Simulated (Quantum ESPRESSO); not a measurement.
# Calcium: heat capacity C_V against temperature, fitted and tested on a withheld row

System: Calcium, 1 Ca in the cell, space group Fm-3m. Cell as run: a = 3.906, b = 3.906, c = 3.906 Å, angles 60.0, 60.0, 60.0°, 1 atoms. From the study “Calcium (Fm-3m): phonons and their coupling to the electrons”.

Method: DFT PBE, scalar-relativistic, plane waves, PseudoDojo norm-conserving pseudopotentials (Quantum ESPRESSO 7.5). Settings shared by all rows: cutoff 68 Ry, 12×12×12 k-mesh, Marzari-Vanderbilt occupations, smearing width 0.02 Ry, 4×4×4 q-mesh, acoustic sum rule “crystal”, DOS mesh 14×14×14. These are harmonic frequencies at zero temperature: anharmonic shifts and linewidths and thermal expansion are left out.

Harmonic thermodynamic functions per atom, summed over the density of states scaled to three modes an atom; melting is ignored.

Computed values, one withheld:

```tsv
temperature (K)	heat capacity C_V (J/mol-atom/K)
0	0.00
50	11.63
100	20.05
200	23.56
300	?
400	24.59
500	24.72
600	24.78
700	24.83
800	24.85
900	24.87
1000	24.89
```

What heat capacity C_V should the row at temperature = 300 K hold? Fit a suitable law to the other rows.

**Law.** At high temperature the harmonic heat capacity approaches 3R as C_V = 3R (1 − Θ²/20T² + b/T⁴), a parabola in 1/T², with Θ the second-moment Debye temperature. Only rows above 0.85 × 3R are used. In symbols, C_V = c0 + c1 w + c2 w², w = 10⁴/T², with heat capacity C_V in J/mol-atom/K.

**Fit.** Least squares on 8 rows gives c0 = 24.9419, c1 = -5.6578 and c2 = 0.52033.

```tsv
temperature (K)	w	computed	fit	computed − fit
200	0.25	23.56	23.560	0.000
400	0.0625	24.59	24.590	0.000
500	0.04	24.72	24.716	0.004
600	0.027778	24.78	24.785	-0.005
700	0.020408	24.83	24.827	0.003
800	0.015625	24.85	24.854	-0.004
900	0.012346	24.87	24.872	-0.002
1000	0.01	24.89	24.885	0.005
```

The intercept, 24.94, stands against 3R = 24.94 J/(mol K). From the linear term, Θ = √(−20 × 10⁴ c1 / c0) = 213 K.

**Prediction.** At temperature = 300 K, w = 0.11111, so the law predicts 24.320 J/mol-atom/K. The computed value is 24.32 J/mol-atom/K, within one unit of its last digit of the prediction. The row lies between fitted rows, so this is an interpolation. The miss is of the size of the rounding of the printed values.

Measured cost of this study's runs, whether or not they are used above (PBE, Ca, 1 atom, k-mesh 12×12×12, cutoff 68 Ry, q-mesh 4×4×4), on shared hosts:

| program | run | hardware | wall time |
| --- | --- | --- | --- |
| Quantum ESPRESSO's ph.x | phonons by linear response | 4 MPI ranks of Intel Xeon at 2.70GHz | 46 min |
| Quantum ESPRESSO's matdyn.x | phonon density of states, Eliashberg function | 1 thread of Intel Xeon at 2.70GHz | 17 s |

Each time is that of one step. Some steps read the files of earlier runs, which need not all be listed here.

[Host names and launcher messages were left out of these logs when they were recorded.]

[Logs are printed without paths, hosts, clocks, repeated set-up lines and the standing remarks that a program may print on its own settings, such as how far it seeks lower states.]

[Hosts, paths, dates, database ids (printed as entryN), source tags and the programs' standing remarks are cut or masked in the printed files.]
